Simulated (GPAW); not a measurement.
**Zn K-edge XANES of ZnNi (Pm-3m)**

What does one-electron theory with a core hole give for the Zn K edge of ZnNi (Pm-3m)?

Main program and level: GPAW 26.7.0; X-ray absorption from dipole matrix elements to empty bands, plane-wave PAW LDA.

This is a report of a sequence of runs, with most program output left out.

The database entry behind the starting cell is an old determination (1936), so it need not match the best structure at ambient conditions.

## (1) Starting point

It takes space group Pm-3m (No. 221, cubic). The conventional cell has a = 2.908 Å, b = 2.908 Å, c = 2.908 Å, α = 90.00°, β = 90.00°, γ = 90.00°. Nearest to Zn lie 8 Ni at 2.52 Å. Nearest to Ni lie 8 Zn at 2.52 Å. Farther neighbours are not listed.

Structure file:

```cif
data_structure
_symmetry_space_group_name_H-M 'P 1'
_symmetry_Int_Tables_number 1
_cell_length_a 2.9083
_cell_length_b 2.9083
_cell_length_c 2.9083
_cell_angle_alpha 90.000
_cell_angle_beta 90.000
_cell_angle_gamma 90.000
_cell_volume 24.60
loop_
_atom_site_label
_atom_site_type_symbol
_atom_site_fract_x
_atom_site_fract_y
_atom_site_fract_z
_atom_site_occupancy
Zn1 Zn 0.50000 0.50000 0.50000 1
Ni2 Ni 0.00000 0.00000 0.00000 1
```

## (2) Ground state of the crystal

The ground state comes first: it tells whether the system has a gap, which decides how the excited electron is treated.

scf.py

```python
import numpy as np
from ase import Atoms
from ase.parallel import parprint, paropen
from gpaw import GPAW, PW, FermiDirac, Mixer, MixerDif, setup_paths
from gpaw.test import gen
setup_paths.insert(0, '.')
gen('Zn', name='nch1s', xcname='LDA', corehole=(1, 0, 0), write_xml=True)
from gpaw.mpi import world
world.barrier()

atoms = Atoms('ZnNi',
    cell=[[2.9083, 0, 0],
     [0, 2.9083, 0],
     [0, 0, 2.9083]],
    scaled_positions=[[0.5, 0.5, 0.5],
     [0, 0, 0]],
    magmoms=[0.0, 2.0],
    pbc=True)
atoms.calc = calc = GPAW(legacy_gpaw=True, mode=PW(430, force_complex_dtype=True), xc='LDA', setups={0: 'nch1s'},
    kpts={'size': (9, 9, 9), 'gamma': True}, occupations=FermiDirac(0.05),
    charge=0, mixer=MixerDif(0.05, 8, 50), maxiter=150,
    convergence={'density': 0.0001, 'eigenstates': 1e-6}, txt='scf.txt')
energy = atoms.get_potential_energy() + calc.get_reference_energy()
ef = calc.get_fermi_level()
out = dict(energy=energy, fermi=ef, forces=atoms.get_forces().tolist(), magmoms=atoms.get_magnetic_moments().tolist())
parprint(f'all-electron energy {energy:.4f} eV, Fermi level {ef:.4f} eV')
ev = np.array([[calc.get_eigenvalues(k, s) for k in range(len(calc.get_ibz_k_points()))] for s in range(calc.get_number_of_spins())])
out['homo'], out['lumo'], out['counts'] = ev[ev < ef].max(), ev[ev > ef].min(), sorted(set((ev < ef).sum((0, 2)).tolist()))
out['filled'] = (ev[:, 0] < ef).sum(1).tolist()
import json
with paropen('out.json', 'w') as f:
    json.dump(out, f)
```

Launch:

```console
> OMP_NUM_THREADS=1 mpirun -n 2 gpaw python scf.py
```

It took 12 s on 2 MPI ranks of Arm Neoverse V2, shared host; peak memory 0.18 GiB.

The mesh shows no gap, so the system is treated as a metal and the core electron is put at the Fermi level (neutral cell).

## (3) Spectrum without a core hole, Zn atom 1

This cheap baseline ignores the attraction of the hole: it shows the absorber's empty states as they are in the ground state. The data set with a hole of occupation 0 only carries the core orbital.

The absorber has 8 Ni at 2.52 Å and 6 Zn at 2.91 Å (cube and octahedron, as in bcc, site symmetry m-3m).

xas.py

```python
import numpy as np
from ase import Atoms
from ase.parallel import parprint, paropen
from gpaw import GPAW, PW, FermiDirac, Mixer, MixerDif, setup_paths
from gpaw.test import gen
setup_paths.insert(0, '.')
gen('Zn', name='nch1s', xcname='LDA', corehole=(1, 0, 0), write_xml=True)
from gpaw.mpi import world
world.barrier()

atoms = Atoms('ZnNi',
    cell=[[2.9083, 0, 0],
     [0, 2.9083, 0],
     [0, 0, 2.9083]],
    scaled_positions=[[0.5, 0.5, 0.5],
     [0, 0, 0]],
    magmoms=[0.0, 2.0],
    pbc=True)
atoms.calc = calc = GPAW(legacy_gpaw=True, mode=PW(430, force_complex_dtype=True), xc='LDA', setups={0: 'nch1s'},
    kpts={'size': (12, 12, 12), 'gamma': True}, occupations=FermiDirac(0.1),
    charge=0, mixer=MixerDif(0.05, 8, 50), maxiter=150,
    convergence={'density': 0.0001, 'eigenstates': 1e-6}, txt='scf.txt')
energy = atoms.get_potential_energy() + calc.get_reference_energy()
ef = calc.get_fermi_level()
out = dict(energy=energy, fermi=ef, forces=atoms.get_forces().tolist(), magmoms=atoms.get_magnetic_moments().tolist())
parprint(f'all-electron energy {energy:.4f} eV, Fermi level {ef:.4f} eV')
ev = np.array([[calc.get_eigenvalues(k, s) for k in range(len(calc.get_ibz_k_points()))] for s in range(calc.get_number_of_spins())])
out['homo'], out['lumo'], out['counts'] = ev[ev < ef].max(), ev[ev > ef].min(), sorted(set((ev < ef).sum((0, 2)).tolist()))
out['filled'] = (ev[:, 0] < ef).sum(1).tolist()

from ase.units import Ha
from gpaw.xas import dipole_matrix_elements
nb = int(calc.get_number_of_electrons() / 2) + 23
top = nb
nscf = calc.fixed_density(kpts={'size': (6, 6, 6), 'gamma': True},
    convergence={'eigenstates': 1.0}, txt='nscf.txt')
nscf.diagonalize_full_hamiltonian(nbands=nb)
cell = atoms.cell.array
ops = [cell.T @ U.T @ np.linalg.inv(cell.T) for U in nscf.wfs.kd.symmetry.op_scc]
E = np.arange(-25, 34, 0.1)
fwhm = np.interp(E, [4, 25], [1.67, 3.5])
Y, X, zero, highest = 0, 0, 1e9, 1e9
for spin in range(nscf.get_number_of_spins()):
    wfs = nscf.wfs
    A = dipole_matrix_elements(wfs.setups[0])
    eps = np.zeros((wfs.kd.nibzkpts, nb))
    d = np.zeros((3, A.shape[1], wfs.kd.nibzkpts, nb), complex)
    for kpt in wfs.kpt_u:
        if kpt.s == spin and 0 in kpt.P_ani:
            eps[kpt.k] = kpt.eps_n * Ha
            d[:, :, kpt.k] = (kpt.weight * wfs.nspins / 2) ** 0.5 * np.inner(A, kpt.P_ani[0])
    world.sum(eps)
    world.sum(d)
    T = np.einsum('amkn,bmkn->abkn', d, d.conj()).real
    T = sum(np.einsum('ai,ijkn,bj->abkn', R, T, R) for R in ops) / len(ops)
    empty = eps > ef
    zero, highest = min(zero, eps[empty].min()), min(highest, eps[:, top - 1].min())
    lines = [(eps, T, empty)] if spin == 0 else lines + [(eps, T, empty)]
for eps, T, empty in lines:
    f = np.einsum('aakn->akn', T).reshape(3, -1)
    x = eps.ravel() - zero
    w = np.interp(x, E, fwhm) / 2.35482
    g = np.exp(-0.5 * ((E[:, None] - x) / w) ** 2) / (w * (2 * np.pi) ** 0.5)
    Y = Y + (f * empty.ravel()) @ g.T
    X = X + (f * ~empty.ravel()) @ g.T
out.update(E=E.round(2).tolist(), xas=Y.tolist(), xes=X.tolist(), zero=zero, valid=highest - zero, nk=len(eps), nb=nb)
for i in range(0, len(E), 10):
    parprint(f'{E[i]:7.2f}', *(f'{v:10.3e}' for v in Y[:, i]))
import json
with paropen('out.json', 'w') as f:
    json.dump(out, f)
```

Launch:

```console
> OMP_NUM_THREADS=1 mpirun -n 2 gpaw python xas.py
```

Elapsed: 22 s, on 2 MPI ranks; peak memory 0.25 GiB; 45 s of CPU time.

The Zn K spectrum, Zn atom 1, no core hole (energy from the lowest empty level; intensity scaled to a mean of 1 over the first 20 eV):

| E (eV) | intensity |
| --- | --- |
| -2.0 | 0.00 |
| -1.4 | 0.01 |
| -0.8 | 0.06 |
| -0.2 | 0.19 |
| 0.4 | 0.38 |
| 1.0 | 0.52 |
| 1.6 | 0.48 |
| 2.2 | 0.34 |
| 2.8 | 0.27 |
| 3.4 | 0.37 |
| 4.0 | 0.56 |
| 4.6 | 0.68 |
| 5.2 | 0.74 |
| 5.8 | 0.81 |
| 6.4 | 0.93 |
| 7.0 | 1.03 |
| 7.6 | 1.12 |
| 8.2 | 1.23 |
| 8.8 | 1.30 |
| 9.4 | 1.30 |
| 10.0 | 1.23 |
| 10.6 | 1.13 |
| 11.2 | 1.06 |
| 11.8 | 1.11 |
| 12.4 | 1.25 |
| 13.0 | 1.33 |
| 13.6 | 1.28 |
| 14.2 | 1.16 |
| 14.8 | 1.04 |
| 15.4 | 1.03 |
| 16.0 | 1.17 |
| 16.6 | 1.39 |
| 17.2 | 1.58 |
| 17.8 | 1.62 |
| 18.4 | 1.47 |
| 19.0 | 1.19 |
| 19.6 | 0.92 |
| 20.2 | 0.75 |
| 20.8 | 0.71 |
| 21.4 | 0.75 |
| 22.0 | 0.82 |
| 22.6 | 0.90 |
| 23.2 | 0.95 |
| 23.8 | 0.98 |
| 24.4 | 1.00 |
| 25.0 | 1.01 |
| 25.6 | 1.03 |
| 26.2 | 1.05 |
| 26.8 | 1.05 |
| 27.4 | 1.03 |
| 28.0 | 0.97 |
| 28.6 | 0.91 |
| 29.2 | 0.86 |
| 29.8 | 0.84 |
| 30.4 | 0.88 |
| 31.0 | 0.95 |
| 31.6 | 1.07 |

Main maxima below 30 eV (height): 1.2 eV (0.52), 9.0 eV (1.31), 13.0 eV (1.33), 17.6 eV (1.63) and 26.6 eV (1.06). A K edge sees empty p states on the absorber.

The same matrix elements for filled bands give the Zn K emission of Zn atom 1 (ground-state approximation; energy from the lowest empty level, largest value 1):

| E (eV) | emission |
| --- | --- |
| -24.00 | 0.00 |
| -23.25 | 0.00 |
| -22.50 | 0.00 |
| -21.75 | 0.00 |
| -21.00 | 0.00 |
| -20.25 | 0.00 |
| -19.50 | 0.00 |
| -18.75 | 0.00 |
| -18.00 | 0.00 |
| -17.25 | 0.00 |
| -16.50 | 0.00 |
| -15.75 | 0.00 |
| -15.00 | 0.00 |
| -14.25 | 0.00 |
| -13.50 | 0.00 |
| -12.75 | 0.00 |
| -12.00 | 0.00 |
| -11.25 | 0.00 |
| -10.50 | 0.00 |
| -9.75 | 0.01 |
| -9.00 | 0.04 |
| -8.25 | 0.11 |
| -7.50 | 0.17 |
| -6.75 | 0.18 |
| -6.00 | 0.20 |
| -5.25 | 0.27 |
| -4.50 | 0.37 |
| -3.75 | 0.58 |
| -3.00 | 0.92 |
| -2.25 | 0.97 |
| -1.50 | 0.69 |
| -0.75 | 0.37 |
| 0.00 | 0.17 |
| 0.75 | 0.05 |
| 1.50 | 0.01 |
| 2.25 | 0.00 |
| 3.00 | 0.00 |

Emission maxima: -2.6 eV (1.00).

## (4) Reference energy of the supercell

The photon energy needs a difference of total energies, so the cell and mesh of the coming hole run are first run without a hole.

scf.py: that of step 2 with these lines changed.

```diff
@@ -10,12 +10,26 @@
 
-atoms = Atoms('ZnNi',
-    cell=[[2.9083, 0, 0],
-     [0, 2.9083, 0],
-     [0, 0, 2.9083]],
-    scaled_positions=[[0.5, 0.5, 0.5],
-     [0, 0, 0]],
-    magmoms=[0.0, 2.0],
+atoms = Atoms('Zn8Ni8',
+    cell=[[5.8166, 0, 0],
+     [0, 5.8166, 0],
+     [0, 0, 5.8166]],
+    scaled_positions=[[0.25, 0.25, 0.25],
+     [0.25, 0.25, 0.75],
+     [0.25, 0.75, 0.25],
+     [0.75, 0.25, 0.25],
+     [0.25, 0.75, 0.75],
+     [0.75, 0.25, 0.75],
+     [0.75, 0.75, 0.25],
+     [0.75, 0.75, 0.75],
+     [0, 0, 0],
+     [0, 0, 0.5],
+     [0, 0.5, 0],
+     [0.5, 0, 0],
+     [0, 0.5, 0.5],
+     [0.5, 0, 0.5],
+     [0.5, 0.5, 0],
+     [0.5, 0.5, 0.5]],
+    magmoms=[0.0, 0.0, 0.0, 0.0, 0.0, 0.0, 0.0, 0.0, 2.0, 2.0, 2.0, 2.0, 2.0, 2.0, 2.0, 2.0],
     pbc=True)
 atoms.calc = calc = GPAW(legacy_gpaw=True, mode=PW(430, force_complex_dtype=True), xc='LDA', setups={0: 'nch1s'},
-    kpts={'size': (9, 9, 9), 'gamma': True}, occupations=FermiDirac(0.05),
+    kpts={'size': (3, 3, 3), 'gamma': True}, occupations=FermiDirac(0.1),
     charge=0, mixer=MixerDif(0.05, 8, 50), maxiter=150,
```

Launch:

```console
> OMP_NUM_THREADS=1 mpirun -n 2 gpaw python scf.py
```

Wall time 2.2 min (2 MPI ranks); peak memory 0.56 GiB; 4.4 min of CPU time.

Reference energy: -720794.354 eV with the cores included.

## (5) Spectrum with XCH, Zn atom 1

The holes are 5.8 Å apart. In GPAW the data set carries the hole's charge, so charge=0 means a charged cell and charge=-1 a neutral one. The excited electron is kept in the cell, where it fills the lowest empty states and screens the hole. After the field has converged, empty bands are computed with the density fixed and the dipole matrix elements are summed.

xas.py: that of step 3 with these lines changed.

```diff
@@ -6,3 +6,3 @@
 setup_paths.insert(0, '.')
-gen('Zn', name='nch1s', xcname='LDA', corehole=(1, 0, 0), write_xml=True)
+gen('Zn', name='fch1s', xcname='LDA', corehole=(1, 0, 1), write_xml=True)
 from gpaw.mpi import world
@@ -10,13 +10,27 @@
 
-atoms = Atoms('ZnNi',
-    cell=[[2.9083, 0, 0],
-     [0, 2.9083, 0],
-     [0, 0, 2.9083]],
-    scaled_positions=[[0.5, 0.5, 0.5],
-     [0, 0, 0]],
-    magmoms=[0.0, 2.0],
+atoms = Atoms('Zn8Ni8',
+    cell=[[5.8166, 0, 0],
+     [0, 5.8166, 0],
+     [0, 0, 5.8166]],
+    scaled_positions=[[0.25, 0.25, 0.25],
+     [0.25, 0.25, 0.75],
+     [0.25, 0.75, 0.25],
+     [0.75, 0.25, 0.25],
+     [0.25, 0.75, 0.75],
+     [0.75, 0.25, 0.75],
+     [0.75, 0.75, 0.25],
+     [0.75, 0.75, 0.75],
+     [0, 0, 0],
+     [0, 0, 0.5],
+     [0, 0.5, 0],
+     [0.5, 0, 0],
+     [0, 0.5, 0.5],
+     [0.5, 0, 0.5],
+     [0.5, 0.5, 0],
+     [0.5, 0.5, 0.5]],
+    magmoms=[0.0, 0.0, 0.0, 0.0, 0.0, 0.0, 0.0, 0.0, 2.0, 2.0, 2.0, 2.0, 2.0, 2.0, 2.0, 2.0],
     pbc=True)
-atoms.calc = calc = GPAW(legacy_gpaw=True, mode=PW(430, force_complex_dtype=True), xc='LDA', setups={0: 'nch1s'},
-    kpts={'size': (12, 12, 12), 'gamma': True}, occupations=FermiDirac(0.1),
-    charge=0, mixer=MixerDif(0.05, 8, 50), maxiter=150,
+atoms.calc = calc = GPAW(legacy_gpaw=True, mode=PW(430, force_complex_dtype=True), xc='LDA', setups={0: 'fch1s'},
+    kpts={'size': (3, 3, 3), 'gamma': True}, occupations=FermiDirac(0.1),
+    charge=-1, mixer=MixerDif(0.05, 8, 50), maxiter=150,
     convergence={'density': 0.0001, 'eigenstates': 1e-6}, txt='scf.txt')
@@ -32,10 +46,9 @@
 from gpaw.xas import dipole_matrix_elements
-nb = int(calc.get_number_of_electrons() / 2) + 23
-top = nb
-nscf = calc.fixed_density(kpts={'size': (6, 6, 6), 'gamma': True},
-    convergence={'eigenstates': 1.0}, txt='nscf.txt')
-nscf.diagonalize_full_hamiltonian(nbands=nb)
+nb = int(calc.get_number_of_electrons() / 2) + 160
+top, nb = nb, nb + 8 + nb // 12
+nscf = calc.fixed_density(kpts={'size': (3, 3, 3), 'gamma': True}, nbands=nb,
+    convergence={'bands': top, 'eigenstates': 1e-5}, maxiter=60, txt='nscf.txt')
 cell = atoms.cell.array
 ops = [cell.T @ U.T @ np.linalg.inv(cell.T) for U in nscf.wfs.kd.symmetry.op_scc]
-E = np.arange(-25, 34, 0.1)
+E = np.arange(-6, 34, 0.1)
 fwhm = np.interp(E, [4, 25], [1.67, 3.5])
```

Launch:

```console
> OMP_NUM_THREADS=1 mpirun -n 2 gpaw python xas.py
```

It took 5.6 min on 2 MPI ranks; peak memory 0.82 GiB; 11 min of CPU time.

The Zn K spectrum, Zn atom 1, excited-electron core hole (neutral cell) (energy from the lowest empty level; intensity scaled to a mean of 1 over the first 20 eV):

| E (eV) | intensity |
| --- | --- |
| -2.0 | 0.00 |
| -1.5 | 0.01 |
| -1.0 | 0.04 |
| -0.5 | 0.13 |
| 0.0 | 0.29 |
| 0.5 | 0.48 |
| 1.0 | 0.60 |
| 1.5 | 0.54 |
| 2.0 | 0.39 |
| 2.5 | 0.31 |
| 3.0 | 0.38 |
| 3.5 | 0.58 |
| 4.0 | 0.79 |
| 4.5 | 0.94 |
| 5.0 | 1.01 |
| 5.5 | 1.04 |
| 6.0 | 1.10 |
| 6.5 | 1.16 |
| 7.0 | 1.24 |
| 7.5 | 1.35 |
| 8.0 | 1.46 |
| 8.5 | 1.48 |
| 9.0 | 1.41 |
| 9.5 | 1.28 |
| 10.0 | 1.12 |
| 10.5 | 0.98 |
| 11.0 | 0.96 |
| 11.5 | 1.07 |
| 12.0 | 1.22 |
| 12.5 | 1.28 |
| 13.0 | 1.21 |
| 13.5 | 1.06 |
| 14.0 | 0.93 |
| 14.5 | 0.89 |
| 15.0 | 0.95 |
| 15.5 | 1.10 |
| 16.0 | 1.28 |
| 16.5 | 1.43 |
| 17.0 | 1.48 |
| 17.5 | 1.39 |
| 18.0 | 1.19 |
| 18.5 | 0.94 |
| 19.0 | 0.72 |
| 19.5 | 0.59 |
| 20.0 | 0.54 |
| 20.5 | 0.57 |
| 21.0 | 0.63 |
| 21.5 | 0.72 |
| 22.0 | 0.80 |
| 22.5 | 0.87 |
| 23.0 | 0.91 |
| 23.5 | 0.94 |
| 24.0 | 0.94 |
| 24.5 | 0.93 |
| 25.0 | 0.92 |
| 25.5 | 0.92 |
| 26.0 | 0.91 |
| 26.5 | 0.90 |
| 27.0 | 0.88 |
| 27.5 | 0.84 |
| 28.0 | 0.80 |
| 28.5 | 0.78 |
| 29.0 | 0.77 |
| 29.5 | 0.81 |
| 30.0 | 0.87 |
| 30.5 | 0.96 |
| 31.0 | 1.06 |
| 31.5 | 1.14 |
| 32.0 | 1.19 |

Main maxima below 30 eV (height): 1.0 eV (0.60), 8.4 eV (1.49), 12.4 eV (1.28), 17.0 eV (1.48) and 23.8 eV (0.94). 

The total-energy difference is 9640.35 eV.

## (6) Spectrum with FCH, Zn atom 1

The holes are 5.8 Å apart. In GPAW the data set carries the hole's charge, so charge=0 means a charged cell and charge=-1 a neutral one. The excited electron is left out and a uniform background balances the charge. After the field has converged, empty bands are computed with the density fixed and the dipole matrix elements are summed.

Changed against the first core-hole run: core hole to FCH.

xas.py: that of step 5 with these lines changed.

```diff
@@ -34,3 +34,3 @@
     kpts={'size': (3, 3, 3), 'gamma': True}, occupations=FermiDirac(0.1),
-    charge=-1, mixer=MixerDif(0.05, 8, 50), maxiter=150,
+    charge=0, mixer=MixerDif(0.05, 8, 50), maxiter=150,
     convergence={'density': 0.0001, 'eigenstates': 1e-6}, txt='scf.txt')
```

Elapsed: 5.7 min, on 2 MPI ranks; peak memory 0.82 GiB; 11 min of CPU time.

| E (eV) | first run | this run |
| --- | --- | --- |
| -2.0 | 0.00 | 0.00 |
| -1.0 | 0.04 | 0.03 |
| 0.0 | 0.29 | 0.25 |
| 1.0 | 0.60 | 0.59 |
| 2.0 | 0.39 | 0.48 |
| 3.0 | 0.38 | 0.32 |
| 4.0 | 0.79 | 0.68 |
| 5.0 | 1.01 | 0.98 |
| 6.0 | 1.10 | 1.06 |
| 7.0 | 1.24 | 1.18 |
| 8.0 | 1.46 | 1.39 |
| 9.0 | 1.41 | 1.46 |
| 10.0 | 1.12 | 1.21 |
| 11.0 | 0.96 | 0.96 |
| 12.0 | 1.22 | 1.13 |
| 13.0 | 1.21 | 1.27 |
| 14.0 | 0.93 | 1.00 |
| 15.0 | 0.95 | 0.91 |
| 16.0 | 1.28 | 1.17 |
| 17.0 | 1.48 | 1.46 |
| 18.0 | 1.19 | 1.32 |
| 19.0 | 0.72 | 0.85 |
| 20.0 | 0.54 | 0.57 |
| 21.0 | 0.63 | 0.59 |
| 22.0 | 0.80 | 0.75 |
| 23.0 | 0.91 | 0.89 |
| 24.0 | 0.94 | 0.94 |
| 25.0 | 0.92 | 0.93 |
| 26.0 | 0.91 | 0.92 |
| 27.0 | 0.88 | 0.90 |
| 28.0 | 0.80 | 0.83 |
| 29.0 | 0.77 | 0.77 |
| 30.0 | 0.87 | 0.83 |
| 31.0 | 1.06 | 1.00 |
| 32.0 | 1.19 | 1.16 |

The scaled spectrum changes by 6 % r.m.s. The highest intensity below 24 eV goes from 8.4 eV (1.49) to 8.6 eV (1.48).

The photon energy of the zero moves by -0.06 eV.

## (7) Spectrum with HCH, Zn atom 1

The holes are 5.8 Å apart. The data set carries half a charge, which charge=0 leaves uncompensated but for the background. Half a hole is Slater's transition state, a compromise that weakens the attraction. After the field has converged, empty bands are computed with the density fixed and the dipole matrix elements are summed.

Changed against the first core-hole run: core hole from full to half.

xas.py: that of step 6 with these lines changed.

```diff
@@ -6,3 +6,3 @@
 setup_paths.insert(0, '.')
-gen('Zn', name='fch1s', xcname='LDA', corehole=(1, 0, 1), write_xml=True)
+gen('Zn', name='hch1s', xcname='LDA', corehole=(1, 0, 0.5), write_xml=True)
 from gpaw.mpi import world
@@ -32,3 +32,3 @@
     pbc=True)
-atoms.calc = calc = GPAW(legacy_gpaw=True, mode=PW(430, force_complex_dtype=True), xc='LDA', setups={0: 'fch1s'},
+atoms.calc = calc = GPAW(legacy_gpaw=True, mode=PW(430, force_complex_dtype=True), xc='LDA', setups={0: 'hch1s'},
     kpts={'size': (3, 3, 3), 'gamma': True}, occupations=FermiDirac(0.1),
```

Run time: 5.9 min. Hardware: 2 MPI ranks; peak memory 0.82 GiB.

| E (eV) | first run | this run |
| --- | --- | --- |
| -2.0 | 0.00 | 0.00 |
| -1.0 | 0.04 | 0.03 |
| 0.0 | 0.29 | 0.22 |
| 1.0 | 0.60 | 0.53 |
| 2.0 | 0.39 | 0.46 |
| 3.0 | 0.38 | 0.29 |
| 4.0 | 0.79 | 0.57 |
| 5.0 | 1.01 | 0.82 |
| 6.0 | 1.10 | 0.93 |
| 7.0 | 1.24 | 1.10 |
| 8.0 | 1.46 | 1.26 |
| 9.0 | 1.41 | 1.39 |
| 10.0 | 1.12 | 1.27 |
| 11.0 | 0.96 | 1.04 |
| 12.0 | 1.22 | 1.12 |
| 13.0 | 1.21 | 1.31 |
| 14.0 | 0.93 | 1.14 |
| 15.0 | 0.95 | 0.96 |
| 16.0 | 1.28 | 1.13 |
| 17.0 | 1.48 | 1.48 |
| 18.0 | 1.19 | 1.50 |
| 19.0 | 0.72 | 1.08 |
| 20.0 | 0.54 | 0.70 |
| 21.0 | 0.63 | 0.64 |
| 22.0 | 0.80 | 0.77 |
| 23.0 | 0.91 | 0.90 |
| 24.0 | 0.94 | 0.96 |
| 25.0 | 0.92 | 0.97 |
| 26.0 | 0.91 | 0.99 |
| 27.0 | 0.88 | 0.98 |
| 28.0 | 0.80 | 0.91 |
| 29.0 | 0.77 | 0.82 |
| 30.0 | 0.87 | 0.83 |
| 31.0 | 1.06 | 0.96 |
| 32.0 | 1.19 | 1.15 |

The scaled spectrum changes by 14 % r.m.s. A shift of +0.6 eV leaves 7 %. Another feature, at 17.6 eV (1.56), becomes the highest below 24 eV; the one at 8.4 eV (1.49) is now at 9.0 eV (1.39).

## (8) Cell without a hole, the energy reference

The cell and mesh change for the next run, so it gets a reference energy of its own.

scf.py: that of step 4 with these lines changed.

```diff
@@ -10,26 +10,12 @@
 
-atoms = Atoms('Zn8Ni8',
-    cell=[[5.8166, 0, 0],
-     [0, 5.8166, 0],
-     [0, 0, 5.8166]],
-    scaled_positions=[[0.25, 0.25, 0.25],
-     [0.25, 0.25, 0.75],
-     [0.25, 0.75, 0.25],
-     [0.75, 0.25, 0.25],
-     [0.25, 0.75, 0.75],
-     [0.75, 0.25, 0.75],
-     [0.75, 0.75, 0.25],
-     [0.75, 0.75, 0.75],
-     [0, 0, 0],
-     [0, 0, 0.5],
-     [0, 0.5, 0],
-     [0.5, 0, 0],
-     [0, 0.5, 0.5],
-     [0.5, 0, 0.5],
-     [0.5, 0.5, 0],
-     [0.5, 0.5, 0.5]],
-    magmoms=[0.0, 0.0, 0.0, 0.0, 0.0, 0.0, 0.0, 0.0, 2.0, 2.0, 2.0, 2.0, 2.0, 2.0, 2.0, 2.0],
+atoms = Atoms('ZnNi',
+    cell=[[2.9083, 0, 0],
+     [0, 2.9083, 0],
+     [0, 0, 2.9083]],
+    scaled_positions=[[0.5, 0.5, 0.5],
+     [0, 0, 0]],
+    magmoms=[0.0, 2.0],
     pbc=True)
 atoms.calc = calc = GPAW(legacy_gpaw=True, mode=PW(430, force_complex_dtype=True), xc='LDA', setups={0: 'nch1s'},
-    kpts={'size': (3, 3, 3), 'gamma': True}, occupations=FermiDirac(0.1),
+    kpts={'size': (6, 6, 6), 'gamma': True}, occupations=FermiDirac(0.1),
     charge=0, mixer=MixerDif(0.05, 8, 50), maxiter=150,
```

Launch:

```console
> OMP_NUM_THREADS=1 mpirun -n 2 gpaw python scf.py
```

Run time: 6.8 s. Hardware: 2 MPI ranks; peak memory 0.19 GiB.

[end of part 1 of 2]

[Logs are printed without paths, hosts, clocks, repeated set-up lines and the standing remarks that a program may print on its own settings, such as how far it seeks lower states.]

[Hosts, paths, dates, database ids (printed as entryN), source tags and the programs' standing remarks are cut or masked in the printed files.]

[Lists of maxima count a maximum above −3 eV only where it reaches 4 % of the highest in the window and stands out from its surroundings by 2 % of it (1.5 % where it reaches 55 %); shoulders and weaker maxima are passed over, and of the rest the first, up to two pre-edge ones and the few strongest are named.]
